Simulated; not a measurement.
The system is EuAl4, space group I4/mmm.

```yaml
crystal:
  lattice:
    - [-4.33587, 4.33587, 11.19192]
    - [0.00000, 0.00000, 11.19192]
    - [0.00000, 4.33587, 0.00000]
  atoms:
    - { symbol: Eu, position: [0.00000, 0.00000, 0.00000] }
    - { symbol: Eu, position: [0.50000, 0.00000, 0.00000] }
    - { symbol: Al, position: [0.00000, 0.25000, 0.50000] }
    - { symbol: Al, position: [0.50000, 0.25000, 0.50000] }
    - { symbol: Al, position: [0.50000, 0.75000, 0.50000] }
    - { symbol: Al, position: [0.00000, 0.75000, 0.50000] }
    - { symbol: Al, position: [0.00000, 0.61422, 0.00000] }
    - { symbol: Al, position: [0.50000, 0.61422, 0.00000] }
    - { symbol: Al, position: [0.00000, 0.38578, 0.00000] }
    - { symbol: Al, position: [0.50000, 0.38578, 0.00000] }
```

Computed with an electronic-structure code: PBE with U = 6 eV on Eu f; plane-wave spin-polarised DFT, collinear, PAW, self-consistent single point; PAW set soft_1. Run with cutoff 420 eV, 5×10×10 k-mesh, Fermi-Dirac occupations, smearing width 0.05 eV, search for lower states off, initial order antiferro q=(1/2,1/2,1/2) +-, supercell matrix ([2, 0, 0], [1, 1, 0], [1, 0, 1]), start orbitals atoms, PAW set soft 1, starting moments 7 -7 0 0 0 0 0 0 0 0 μB. Functional: PBE with U = 6 eV on Eu f. The cell is a computed entry of a database, at its computed volume; whether it is the phase that this substance takes at low temperature was not checked, so the results belong to this structure alone. The program's own search for lower states was off in the run that this rests on. The 4f shell is half filled, so it carries no orbital moment to first order.

**Question.** Predict the site moment.

By Hund's rule a half-filled 4f shell holds seven parallel spins, so Eu carries about 7 μB. Opposed moments of equal size cancel, so the cell has no net moment. Symmetry leaves 3 kinds of site among the 10 atoms, and equivalent atoms carry values of equal size. Of the site moment by atom, the largest in size is 6.94 μB, on Eu1.

Site moment by atom:

```csv
atom,site moment (μB)
Eu1,6.94
Eu2,-6.94
Al3,0.00
Al4,0.00
Al5,0.00
Al6,0.00
Al7,0.00
Al8,0.00
Al9,0.00
Al10,0.00
```

Cost of the run (SCF, PBE+U, spin-polarised, EuAl4, 10 atoms, k-mesh 5×10×10, cutoff 420 eV): 23 s of wall time on 4 threads of Arm Neoverse V1, shared host.

[Logs and program files are shortened in this print: banners, set-up blocks, solver, clock and traceback lines can be left out without a mark of their own.]

[Logs are printed without paths, hosts, clocks, repeated set-up lines and the standing remarks that a program may print on its own settings, such as how far it seeks lower states.]

[Hosts, paths, dates, database ids (printed as entryN), source tags and the programs' standing remarks are cut or masked in the printed files.]

[Where a cell is said to come from a database of computed structures, the database is the Materials Project.]
